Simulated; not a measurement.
# Monolayer MnGa2S4: surface electronic structure, part 2 of 5

How far below the vacuum do the levels of monolayer MnGa2S4 lie, and where along the normal do they sit?

DFT, PBEsol, plane-wave PAW, default files, scalar-relativistic.

So far. Step 2 (The crystal that the slab is cut from): The run ends at a pressure of -3.59 GPa, with forces up to 0.30 eV/Å.

### Step 3. Relaxation

System of this step: MnGa2S4. The cell holds 7 atoms: 4 S, 2 Ga and 1 Mn. Cell: a = 3.745 Å, b = 3.745 Å, c = 24.124 Å, α = 90.0°, β = 90.0°, γ = 120.0°. It derives from MnGa2S4. How the cell was made: sheets cut from a layered crystal; 1 sheet. Regions: L1, 1 atom (1 S); L2, 1 atom (1 Ga); L3, 1 atom (1 S); in, 2 atoms (1 Ga and 1 S); rest, 2 atoms (1 Mn and 1 S). Vacuum lies along c.

Levels and vacuum steps follow bond lengths, so the atoms are relaxed first. A dipole correction cancels the field between unlike faces. A dispersion term is on.

File input.yaml:

```yaml
crystal:
  lattice:
    - [3.744889754, 0.0, 0.0]
    - [-1.872444877, 3.243169661, 0.0]
    - [0.0, 0.0, 24.1236431326]
  atoms:
    - { symbol: S, position: [0.666666667, 0.333333333, 0.689101685] }
    - { symbol: Ga, position: [0.333333333, 0.666666667, 0.650374673] }
    - { symbol: S, position: [0.333333333, 0.666666667, 0.555707385] }
    - { symbol: Ga, position: [0.666666667, 0.333333333, 0.497669562] }
    - { symbol: S, position: [0.0, 0.0, 0.44758083] }
    - { symbol: Mn, position: [0.0, 0.0, 0.346619356], spin: 4.0 }
    - { symbol: S, position: [0.666666667, 0.333333333, 0.310898315] }
magnetization:
  spin_polarized: true
kpoints:
  mp_grid: { grid: [12, 12, 1] }
scf:
  occupations: { method: fermi_dirac, width: 0.05 }
  n_extra_bands: 8
hamiltonian:
  xc: pbesol
  pseudopotentials: { kind: paw }
  dispersion: d3bj
output:
  forces: true
  write_potential: true
  volumetric_format: []
efield:
  axis: 3
  dipole_correction: true
relax:
  f_tol: 0.03
  max_steps: 45
```

Run with:

```
$ dft run input.yaml --threads 4 --pin off --max-ram 12288MiB --backend cpu --events-out ev --progress --plain --runs-dir out
```

Numbers of over 12 decimals in the logs are rounded to 6 here.

The log of the run:

```text
[...]
Crystal: 7 atoms, lattice volume = 292.989 Å³
Basis set: ecut = 420 eV, 5769 PW (Γ), exchange–correlation on 54×54×324 points (8 copies of the dense FFT grid, shifted against one another)
Bands: 41, of which v1, the nominal top of the filled ones, is band 33 counted from 1 (32 counted from 0)
Symmetry: 6 space group operations
k-points: 19 of 144 (time reversal used)
[...]
Starting moments: Σ|m| = 4 μB on 1 of 7 sites
[...]
SCF iter   1: F=—  HF=-14900.448514 eV  |F-HF|=—  |Δ(HF+E_count)|=         —  Δρ=1.84e-2 (↑1.84e-2 ↓1.70e-2)  dr2=6.00e0  dr2_m=2.67e-1  M=4.578 μB ∫|m|=4.609 μB  β_m=1.00  ethr=3.10e-3  p=-0.000 e·Å  D=-1.02e-7 V/Å  ΔV_dip=0.00 eV  dr2_dipole=1.74e0  V_vac-E_F(+/−)=5.64/5.64 eV  ⟨swp⟩=9.8  Hψ=7267  notcnv=0
[...]
efield: sawtooth ramp at fractional position 0.9500 (placed from the atoms, in the widest stretch of the axis that holds none; the zero of the levels goes with the place), width 0.1000; the density the first Hamiltonian is built on has a dipole p = -0.000 e·Å; the dipole correction subtracts the counter field D = -1.02e-7 V/Å, which shifts the + side's vacuum level by +0.00 eV against the − side's; the planar-averaged density in the ramp window peaks in size at 5.5e-6 e/Å³
[...]
spin=Collinear: LDOS preconditioning applied to the charge; magnetization (m = ρ↑ − ρ↓) channel mixes plain (no charge-response kernel on spin).
SCF iter   2: F=—  HF=-14899.860470 eV  |F-HF|=—  |Δ(HF+E_count)|=   5.88e-1  Δρ=9.47e-3 (↑9.42e-3 ↓9.47e-3)  dr2=1.59e0  dr2_m=4.45e-3  M=4.565 μB ∫|m|=4.608 μB  β_m=0.36  ethr=3.10e-3  p=0.110 e·Å  D=6.82e-2 V/Å  ΔV_dip=-1.65 eV  dr2_dipole=2.57e-2  V_vac-E_F(+/−)=4.03/5.68 eV  ⟨swp⟩=3.2  Hψ=2780  notcnv=0  defer=66
density mixer auto → msr1: a metal under ldos (density of states about μ 0.55 of a free-electron gas's, 58 screened modes)
SCF iter   3: F=—  HF=-14899.793674 eV  |F-HF|=—  |Δ(HF+E_count)|=   6.68e-2  Δρ=7.19e-3 (↑7.19e-3 ↓5.75e-3)  dr2=7.63e-1  dr2_m=2.68e-2  M=4.522 μB ∫|m|=4.577 μB  β_m=0.66  ethr=2.45e-3  p=0.129 e·Å  D=7.94e-2 V/Å  ΔV_dip=-1.91 eV  dr2_dipole=3.47e-2  V_vac-E_F(+/−)=3.80/5.71 eV  ⟨swp⟩=2.3  Hψ=2028  notcnv=0  defer=59
[...]
SCF iter   9: F=-14899.760032 eV  HF=-14899.760031 eV  |F-HF|=1.45e-7  |Δ(HF+E_count)|=   2.27e-7  Δρ=9.30e-6 (↑9.30e-6 ↓8.46e-6)  dr2=4.87e-7  dr2_m=1.36e-7  M=4.421 μB ∫|m|=4.545 μB  ethr=1.10e-8  p=0.122 e·Å  D=7.54e-2 V/Å  ΔV_dip=-1.82 eV  dr2_dipole=2.45e-8  V_vac-E_F(+/−)=3.94/5.76 eV  ⟨swp⟩=9.1  Hψ=13427  notcnv=0
SCF 1 converged in 9 iterations: F = -14899.760032 eV  dr2 = 4.87e-7
[...]
relax step   1: F+E_penalty+E_count = -14899.76003160 eV  Δ(F+E_penalty+E_count) = +0.000e0 eV  max|allowed force component| = 5.244e-1 eV/Å  Δτ_max = 0.0000 Å  (9 SCF iters, dr2 threshold 2.25e-5 eV, accepted)
[...]
Starting moments: Σ|m| = 4 μB on 1 of 7 sites; this step starts from the density that it was given
[...]
iter 1 solved again at ethr=1.11e-4 eV; its pass at ethr=3.10e-3 eV (dr2=7.20e-2 eV) is discarded
SCF iter   1: F=—  HF=-14899.819989 eV  |F-HF|=—  |Δ(HF+E_count)|=         —  Δρ=3.90e-3 (↑3.90e-3 ↓3.76e-3)  dr2=7.27e-2  dr2_m=1.26e-2  M=4.393 μB ∫|m|=4.508 μB  β_m=1.00  ethr=1.11e-4  p=0.122 e·Å  D=7.54e-2 V/Å  ΔV_dip=-1.82 eV  dr2_dipole=3.03e-3  V_vac-E_F(+/−)=3.91/5.73 eV  ⟨swp⟩=1.7  Hψ=7090  notcnv=0  defer=50
efield: sawtooth ramp at fractional position 0.9500 (handed on by an earlier solve), width 0.1000; the density the first Hamiltonian is built on has a dipole p = 0.122 e·Å; the dipole correction subtracts the counter field D = 7.54e-2 V/Å, which shifts the + side's vacuum level by -1.82 eV against the − side's; the planar-averaged density in the ramp window peaks in size at 2.8e-6 e/Å³
[...]
spin=Collinear: Resta preconditioning applied to the charge; magnetization (m = ρ↑ − ρ↓) channel mixes plain (no charge-response kernel on spin).
SCF iter   2: F=—  HF=-14899.824066 eV  |F-HF|=—  |Δ(HF+E_count)|=   4.08e-3  Δρ=2.26e-3 (↑2.25e-3 ↓2.26e-3)  dr2=4.26e-2  dr2_m=6.89e-4  M=4.421 μB ∫|m|=4.532 μB  β_m=1.00  ethr=1.11e-4  p=0.111 e·Å  D=6.87e-2 V/Å  ΔV_dip=-1.66 eV  dr2_dipole=5.50e-3  V_vac-E_F(+/−)=3.97/5.63 eV  ⟨swp⟩=2.1  Hψ=2194  notcnv=0  defer=52  κ⁻¹=1.0e0(r=1)
density mixer auto → broyden: gapped, with many states about μ (density of states about μ 0.56 of a free-electron gas's, 58 screened modes)
SCF iter   3: F=—  HF=-14899.824032 eV  |F-HF|=—  |Δ(HF+E_count)|=   3.45e-5  Δρ=1.78e-3 (↑1.78e-3 ↓1.70e-3)  dr2=3.57e-2  dr2_m=3.84e-4  M=4.400 μB ∫|m|=4.510 μB  β_m=1.00  ethr=6.56e-5  p=0.123 e·Å  D=7.57e-2 V/Å  ΔV_dip=-1.83 eV  dr2_dipole=1.29e-2  V_vac-E_F(+/−)=3.88/5.71 eV  ⟨swp⟩=1.7  Hψ=1614  notcnv=0  defer=53  κ⁻¹=1.5e-1(r=2)
[...]
SCF iter  10: F=-14899.821217 eV  HF=-14899.821230 eV  |F-HF|=1.39e-5  |Δ(HF+E_count)|=   1.09e-7  Δρ=1.93e-5 (↑1.57e-5 ↓1.93e-5)  dr2=1.17e-5  dr2_m=3.14e-8  M=4.406 μB ∫|m|=4.518 μB  ethr=1.64e-8  p=0.116 e·Å  D=7.16e-2 V/Å  ΔV_dip=-1.73 eV  dr2_dipole=2.99e-6  V_vac-E_F(+/−)=3.97/5.70 eV  ⟨swp⟩=9.2  Hψ=11538  notcnv=0
SCF 2 converged in 10 iterations: F = -14899.821217 eV  dr2 = 1.17e-5
relax step   2: F+E_penalty+E_count = -14899.82121657 eV  Δ(F+E_penalty+E_count) = -6.118e-2 eV  max|allowed force component| = 3.570e-1 eV/Å  Δτ_max = 0.1581 Å  (10 SCF iters, dr2 threshold 1.72e-5 eV, accepted)
SCF iter   1: F=—  HF=-14899.835198 eV  |F-HF|=—  |Δ(HF+E_count)|=         —  Δρ=1.51e-3 (↑1.51e-3 ↓7.97e-4)  dr2=1.60e-2  dr2_m=2.51e-3  M=4.370 μB ∫|m|=4.478 μB  β_m=1.00  ethr=4.38e-5  p=0.116 e·Å  D=7.16e-2 V/Å  ΔV_dip=-1.73 eV  dr2_dipole=6.32e-3  V_vac-E_F(+/−)=3.97/5.70 eV  ⟨swp⟩=3.3  Hψ=3706  notcnv=0  defer=55
[...]
SCF iter   5: F=-14899.833734 eV  HF=-14899.833737 eV  |F-HF|=3.76e-6  |Δ(HF+E_count)|=   8.34e-6  Δρ=3.19e-5 (↑3.19e-5 ↓2.09e-5)  dr2=6.44e-6  dr2_m=1.47e-6  M=4.381 μB ∫|m|=4.484 μB  ethr=1.23e-8  p=0.110 e·Å  D=6.82e-2 V/Å  ΔV_dip=-1.65 eV  dr2_dipole=3.63e-6  V_vac-E_F(+/−)=4.00/5.64 eV  ⟨swp⟩=9.8  Hψ=13658  notcnv=0
SCF 3 converged in 5 iterations: F = -14899.833734 eV  dr2 = 6.44e-6
relax step   3: F+E_penalty+E_count = -14899.83373355 eV  Δ(F+E_penalty+E_count) = -1.252e-2 eV  max|allowed force component| = 8.523e-2 eV/Å  Δτ_max = 0.0403 Å  (5 SCF iters, dr2 threshold 7.96e-6 eV, accepted)
SCF iter   1: F=—  HF=-14899.834226 eV  |F-HF|=—  |Δ(HF+E_count)|=         —  Δρ=2.57e-4 (↑2.57e-4 ↓1.59e-4)  dr2=6.01e-4  dr2_m=7.19e-5  M=4.375 μB ∫|m|=4.477 μB  β_m=1.00  ethr=9.85e-6  p=0.110 e·Å  D=6.82e-2 V/Å  ΔV_dip=-1.65 eV  dr2_dipole=2.89e-4  V_vac-E_F(+/−)=4.00/5.64 eV  ⟨swp⟩=2.1  Hψ=3010  notcnv=0  defer=52
[...]
SCF iter   7: F=-14899.834320 eV  HF=-14899.834320 eV  |F-HF|=1.66e-8  |Δ(HF+E_count)|=   1.46e-7  Δρ=8.88e-7 (↑8.88e-7 ↓8.00e-7)  dr2=3.32e-9  dr2_m=1.24e-9  M=4.376 μB ∫|m|=4.478 μB  ethr=1.52e-11  p=0.109 e·Å  D=6.75e-2 V/Å  ΔV_dip=-1.63 eV  dr2_dipole=2.23e-10  V_vac-E_F(+/−)=4.01/5.63 eV  ⟨swp⟩=6.6  Hψ=10465  notcnv=0
SCF 4 converged in 7 iterations: F = -14899.834320 eV  dr2 = 3.32e-9
relax step   4: F+E_penalty+E_count = -14899.83431960 eV  Δ(F+E_penalty+E_count) = -5.860e-4 eV  max|allowed force component| = 2.968e-2 eV/Å  Δτ_max = 0.0069 Å  (7 SCF iters, accepted)
NSCF: frozen V_eff on 19 k-points
the band table was solved once a step of the walk had ended and its energy, with any forces and stress, was formed, with the checks that follow a solve (8301 applications of the Hamiltonian). They found nothing against the state; the energy, forces and stress were not computed again (output.eigenvalues in the input reference)
WARN: The output density's exchange-correlation potential varies sharply where the density is thin. Do not read a vacuum level from v_tot or v_xc, or from such a field of the output density. On a cell that repeats whose density bears no net charge and no dipole along the vacuum's axis use v_es (v_loc + v_h of the components); under efield.dipole_correction with no amplitude use v_es + v_field, which holds any externa [...]
SCF converged after 7 iterations
Magnetization: 4.3763 μB (34.6882 up, 30.3118 down)
Absolute magnetization: 4.4758 μB (∫|ρ↑−ρ↓|, with the PAW one-centre terms)
[...]
Per-site moments (μB) at R_I (Å): [(0.00348633, 0.970301), (0.00212672, 0.917555), (0.00788222, 0.917555), (-0.00407482, 1.013713), (0.014189, 0.969338), (3.643233, 0.945692), (0.071954, 0.945692)]
Free energy (F): -14899.834320 eV
[...]
Internal energy: -14899.819719 eV  (E = F + TS)
E sigma→0 (E₀):  -14899.827019 eV
Entropy (-TS):   -0.014601 eV (-2.086 meV/atom)
Fermi energy:    1.276796 eV
Dipole field:    D = 0.067467 V/Å  (p = 0.109240 e·Å, saw-weighted, corrected)
Work function:   Φ+ = 4.0050 eV   Φ− = 5.6326 eV
Levels:          The Fermi level and band energies are counted from a zero that moves with the ramp; work functions are not
[...]
--- Forces (eV/Å), atoms counted from 1 ---
  atom   1  S      0.00000000    -0.00000000     0.01700757
  atom   2  Ga    -0.00000000     0.00000000    -0.02967705
  atom   3  S     -0.00000000     0.00000000     0.01587668
  atom   4  Ga    -0.00000000     0.00000000    -0.00404788
  atom   5  S      0.00000000    -0.00000000     0.00372535
  atom   6  Mn     0.00000000    -0.00000000    -0.00393574
  atom   7  S      0.00000000    -0.00000000     0.00106355
  max |Σ_I F_I| component: 1.25e-5 eV/Å
--- Band table (eV; the first three rows and the last of 38) ---
  k-point 0 ↑: bands = [... 29 lower, -1.1819, -0.8662, -0.8662, 0.5114, 1.2121, 2.0199, 2.2802, 2.2802, ... 4 higher]
  k-point 1 ↑: bands = [... 29 lower, -1.3164, -1.0043, -0.7722, 0.8018, 1.4524, 1.8980, 2.1657, 2.2874, ... 4 higher]
  k-point 2 ↑: bands = [... 29 lower, -1.4642, -1.2340, -0.6995, 0.9292, 1.2340, 1.8670, 1.9100, 2.4570, ... 4 higher]
  k-point 18 ↓: bands = [... 29 lower, -0.8844, 1.3884, 1.9716, 2.4213, 2.6015, 3.1600, 3.3237, 3.3297, ... 4 higher]
--- Relaxed structure (4 steps of the walk, 4 accepted, 0 SCFs on fresh bases) ---
  F+E_penalty+E_count = -14899.83431960 eV   max|allowed force component| = 2.968e-2 eV/Å
  atoms:
    - { symbol: S, position: [0.666667, 0.333333, 0.683864] }
    - { symbol: Ga, position: [0.333333, 0.666667, 0.645459] }
    - { symbol: S, position: [0.333333, 0.666667, 0.553252] }
    - { symbol: Ga, position: [0.666667, 0.333333, 0.496767] }
    - { symbol: S, position: [4.021063620201979e-17, -4.2294210461295264e-17, 0.448345] }
    - { symbol: Mn, position: [4.105702643745247e-17, -4.229421046129526e-17, 0.350934] }
    - { symbol: S, position: [0.666667, 0.333333, 0.319331] }
```

It took 16 s on 4 threads of AMD EPYC 9R45, shared host; peak memory 0.99 GiB.

Relaxation path:

| step | energy less that of the first step (eV) | largest force component (eV/Å) |
| --- | --- | --- |
| 1 | 0.0000 | 0.5244 |
| 2 | -0.0612 | 0.3570 |
| 3 | -0.0737 | 0.0852 |
| 4 | -0.0743 | 0.0297 |

Forces are held to the 6 operations that the run works with; a distortion that breaks them can't arise in this run.

The atoms that moved most (Å):

```
atom     dx     dy      dz  length
  S7  0.000  0.000   0.203   0.203
  S1  0.000  0.000  -0.126   0.126
 Ga2  0.000  0.000  -0.119   0.119
 Mn6  0.000  0.000   0.104   0.104
  S3  0.000  0.000  -0.059   0.059
 Ga4  0.000  0.000  -0.022   0.022
  S5  0.000  0.000   0.018   0.018
```

The relaxed structure:

```cif
data_structure
_symmetry_space_group_name_H-M 'P 1'
_symmetry_Int_Tables_number 1
_cell_length_a 3.7449
_cell_length_b 3.7449
_cell_length_c 24.1236
_cell_angle_alpha 90.000
_cell_angle_beta 90.000
_cell_angle_gamma 120.000
_cell_volume 292.99
loop_
_atom_site_label
_atom_site_type_symbol
_atom_site_fract_x
_atom_site_fract_y
_atom_site_fract_z
_atom_site_occupancy
S1 S 0.66667 0.33333 0.68386 1
Ga2 Ga 0.33333 0.66667 0.64546 1
S3 S 0.33333 0.66667 0.55325 1
Ga4 Ga 0.66667 0.33333 0.49677 1
S5 S 0.00000 0.00000 0.44835 1
Mn6 Mn 0.00000 0.00000 0.35093 1
S7 S 0.66667 0.33333 0.31933 1
```

Numbers from this step:

| Item | Value |
| --- | --- |
| free energy | -14899.8343 eV |
| energy at zero smearing | -14899.8270 eV |
| smearing term TS | 0.01460 eV |
| Fermi energy | 1.277 eV |
| magnetization | 4.376 μB |
| absolute magnetization | 4.476 μB |
| site moments | 0.003486, 0.002127, 0.007882, -0.004075, 0.01419, 3.643, 0.07195 μB |
| work function, upper face | 4.005 eV |
| work function, lower face | 5.632 eV |

The relaxation ends 11 meV an atom lower, with a largest force component of 0.030 eV/Å.

### Step 4. Bands by layer

The main run: bands along the zone's path, the projected DOS and the planar potential.

File input.yaml:

```yaml
crystal:
  lattice:
    - [3.7448897538, 0.0, 0.0]
    - [-1.8724448769, 3.2431696612, 0.0]
    - [0.0, 0.0, 24.1236431326]
  atoms:
    - { symbol: S, position: [0.6666666667, 0.3333333333, 0.6838635758] }
    - { symbol: Ga, position: [0.3333333333, 0.6666666667, 0.6454591004] }
    - { symbol: S, position: [0.3333333333, 0.6666666667, 0.5532517935] }
    - { symbol: Ga, position: [0.6666666667, 0.3333333333, 0.4967672209] }
    - { symbol: S, position: [0.0, 0.0, 0.4483450608] }
    - { symbol: Mn, position: [0.0, 0.0, 0.3509339911], spin: 4.0 }
    - { symbol: S, position: [0.6666666667, 0.3333333333, 0.3193310635] }
magnetization:
  spin_polarized: true
kpoints:
  mp_grid: { grid: [12, 12, 1] }
scf:
  occupations: { method: fermi_dirac, width: 0.05 }
  n_extra_bands: 9
hamiltonian:
  xc: pbesol
  pseudopotentials: { kind: paw }
output:
  forces: true
  write_potential: true
  volumetric_format: []
  efg: { contact_densities: true }
  dos:
    projected: true
    de: 0.05
    e_range: [-30, 12]
    method: { smearing: { sigma: 0.15, scheme: gaussian } }
  eigenstates:
    kpoints:
      - [0.33333333, 0.33333333, 0.0]
      - [0.31666667, 0.31666667, 0.0]
      - [0.3, 0.3, 0.0]
      - [0.28333333, 0.28333333, 0.0]
      - [0.26666667, 0.26666667, 0.0]
      - [0.25, 0.25, 0.0]
      # [... 40 more points ...]
      - [0.36666667, 0.26666667, 0.0]
      - [0.35, 0.3, 0.0]
    e_range: [-8.0, 4.0]
    unfold:
      supercell_matrix: [[1, 0, 0], [0, 1, 0], [0, 0, 1]]
      layers:
        axis: 3
        edges: [0.153519, 0.399503, 0.417089, 0.586106, 0.599355, 0.849675]
efield:
  axis: 3
  dipole_correction: true
```

The log of the run:

```text
[...]
Crystal: 7 atoms, lattice volume = 292.989 Å³
Basis set: ecut = 420 eV, 5769 PW (Γ), exchange–correlation on 54×54×324 points (8 copies of the dense FFT grid, shifted against one another)
Bands: 42, of which v1, the nominal top of the filled ones, is band 33 counted from 1 (32 counted from 0)
Symmetry: 6 space group operations
k-points: 19 of 144 (time reversal used)
[...]
Starting moments: Σ|m| = 4 μB on 1 of 7 sites
[...]
SCF iter   1: F=—  HF=-14899.042174 eV  |F-HF|=—  |Δ(HF+E_count)|=         —  Δρ=1.91e-2 (↑1.91e-2 ↓1.80e-2)  dr2=6.03e0  dr2_m=3.32e-1  M=4.674 μB ∫|m|=4.702 μB  β_m=1.00  ethr=3.10e-3  p=0.000 e·Å  D=6.96e-7 V/Å  ΔV_dip=-0.00 eV  dr2_dipole=1.54e0  V_vac-E_F(+/−)=5.63/5.63 eV  ⟨swp⟩=9.7  Hψ=7680  notcnv=0  defer=4
[...]
SCF iter  14: F=-14898.302189 eV  HF=-14898.302189 eV  |F-HF|=1.12e-9  |Δ(HF+E_count)|=   4.36e-8  Δρ=7.01e-7 (↑7.01e-7 ↓4.29e-7)  dr2=7.05e-9  dr2_m=1.32e-10  M=4.376 μB ∫|m|=4.478 μB  ethr=1.54e-10  p=0.109 e·Å  D=6.74e-2 V/Å  ΔV_dip=-1.63 eV  dr2_dipole=1.10e-9  V_vac-E_F(+/−)=4.01/5.63 eV  ⟨swp⟩=17.8  Hψ=13283  notcnv=0
SCF 1 converged in 14 iterations: F = -14898.302189 eV  dr2 = 7.05e-9
[...]
efield: sawtooth ramp at fractional position 0.9516 (kept from the solve that this one continues, or follows in the run), width 0.1000; the density the first Hamiltonian is built on has a dipole p = 0.109 e·Å; the dipole correction subtracts the counter field D = 6.74e-2 V/Å, which shifts the + side's vacuum level by -1.63 eV against the − side's; the planar-averaged density in the ramp window peaks in size at 3.6e-6 e/Å³
SCF converged after 14 iterations
Magnetization: 4.3763 μB (34.6882 up, 30.3118 down)
Absolute magnetization: 4.4758 μB (∫|ρ↑−ρ↓|, with the PAW one-centre terms)
[...]
Per-site moments (μB) at R_I (Å): [(0.00348632, 0.970301), (0.00212592, 0.917555), (0.00788241, 0.917555), (-0.00407557, 1.013713), (0.014191, 0.969338), (3.643223, 0.945692), (0.071960, 0.945692)]
Free energy (F): -14898.302189 eV
[...]
Internal energy: -14898.287588 eV  (E = F + TS)
E sigma→0 (E₀):  -14898.294888 eV
Entropy (-TS):   -0.014601 eV (-2.086 meV/atom)
Fermi energy:    1.279416 eV
Dipole field:    D = 0.067413 V/Å  (p = 0.109152 e·Å, saw-weighted, corrected)
Work function:   Φ+ = 4.0057 eV   Φ− = 5.6319 eV
[...]
--- Forces (eV/Å), atoms counted from 1 ---
  atom   1  S     -0.00000000     0.00000000     0.08138329
  atom   2  Ga     0.00000000    -0.00000000     0.02876057
  atom   3  S     -0.00000000    -0.00000000     0.04278204
  atom   4  Ga     0.00000000    -0.00000000    -0.00052145
  atom   5  S      0.00000000     0.00000000    -0.01424292
  atom   6  Mn    -0.00000000     0.00000000    -0.07386457
  atom   7  S      0.00000000     0.00000000    -0.06430382
  max |Σ_I F_I| component: 6.85e-6 eV/Å
--- PAW observables at the nuclei: V_zz in 10²¹ V/m², potentials from the cell's mean, atoms counted from 1 ---
  atom   1  S  V_zz =   -10.592790   η = 0.0000   by run symmetry: allowed
            electrostatic potential = -1624.946727 V   contact ρ = 19702.606224 e/Å³   contact ρ_s (e/Å³): all electrons -0.242358, valence -0.235789
  atom   2  Ga V_zz =    -4.504641   η = 0.0000   by run symmetry: allowed
[...]
atom   3  S  V_zz =    +7.960900   η = 0.0000   by run symmetry: allowed
[...]
atom   4  Ga V_zz =    +2.314294   η = 0.0000   by run symmetry: allowed
[...]
atom   5  S  V_zz =    -4.073909   η = 0.0000   by run symmetry: allowed
[...]
atom   6  Mn V_zz =    +0.092620   η = 0.0000   by run symmetry: allowed
[...]
atom   7  S  V_zz =    -5.656498   η = 0.0000   by run symmetry: allowed
[...]
--- Band table (eV; the first three rows and the last of 38) ---
  k-point 0 ↑: bands = [... 29 lower, -1.1793, -0.8636, -0.8636, 0.5140, 1.2147, 2.0226, 2.2828, 2.2828, ... 5 higher]
  k-point 1 ↑: bands = [... 29 lower, -1.3138, -1.0017, -0.7696, 0.8044, 1.4550, 1.9006, 2.1684, 2.2901, ... 5 higher]
  k-point 2 ↑: bands = [... 29 lower, -1.4616, -1.2314, -0.6969, 0.9318, 1.2366, 1.8697, 1.9126, 2.4596, ... 5 higher]
  k-point 18 ↓: bands = [... 29 lower, -0.8818, 1.3910, 1.9742, 2.4239, 2.6041, 3.1627, 3.3263, 3.3324, ... 5 higher]
```

Elapsed: 16 s, on 4 threads; peak memory 1.2 GiB; 63 s of CPU time.

This step gave:

* free energy: -14898.3022 eV
* energy at zero smearing: -14898.2949 eV
* Fermi energy: 1.279 eV
* site moments: 0.003486, 0.002126, 0.007882, -0.004076, 0.01419, 3.643, 0.07196 μB
* zero of energy: Fermi level
* share of occupied states in no projected shell: 0.006 of the occupied states in the window
* DOS at the Fermi level: 1.922 states/eV/cell

A(k,E), total, spin up over k along the path and E. Zero: Fermi level.

Ten even steps from '0' (0.06 eV⁻¹) to '9' (5.91 eV⁻¹), each cell a mean:
```
000012234432223322210111001000
001222223444443432000000000110
221100000122222111222100022122
332222100000100000000122200223
222222343323332222210000012222
000001113556555553112222222100
000000122332123423432111120000
000222334321212343345544311000
222122320002220002101234432222
333212100000000000120000012333
444431000122222222234433333334
222345555557985433334555553322
333334555665445654433333345433
667665444579998666555555555766
654334457775456666654433333456
445665677876666866777777655444
444335456321112354444555654554
222344531222222212112222245322
445542012000000022221000001344
221000210000000001201222222222
000002000000000000021000000000
000220001111111110001210000000
```
Columns: k along the path (Å⁻¹) from 0 to 2.65; rows upwards: E (eV) from -7.7 to 3.49.

A(k,E), total, spin dn over k along the path and E. Zero: Fermi level.

Ten even steps from '0' (0.1 eV⁻¹) to '9' (7.0 eV⁻¹), each cell a mean:
```
000012234455654432100000000000
012223445777677754200000001210
543333355320002344565310133245
445555310002221001233566644544
444432343332222333334556555444
222345555544444454443222243222
222211000110101212211222212222
000000000002221000012222220000
000000000000000000000000000000
000000000000000000000000000000
000000000000000000000000000000
222222234555764434444444432222
222345666689899754333333344322
334333334667776676432211123433
654444444443124444444432222356
013332233210001223444455444310
210012232100000021123444542122
222233321221112212100000013322
234431011000000011122100001222
220000100000000000200112211122
000002000000000000021000000000
000210011111111111001210000000
```
Columns: k along the path (Å⁻¹) from 0 to 2.65; rows upwards: E (eV) from -7.7 to 3.49.

[end of part 2 of 5]

[Logs are printed without paths, hosts, clocks, repeated set-up lines and the standing remarks that a program may print on its own settings, such as how far it seeks lower states.]

[Hosts, paths, dates, database ids (printed as entryN), source tags and the programs' standing remarks are cut or masked in the printed files.]

[Maps of the electrostatic potential energy from the program leave out the sawtooth potential of an applied field or a dipole correction, so their vacuum need not be flat; work functions include it.]
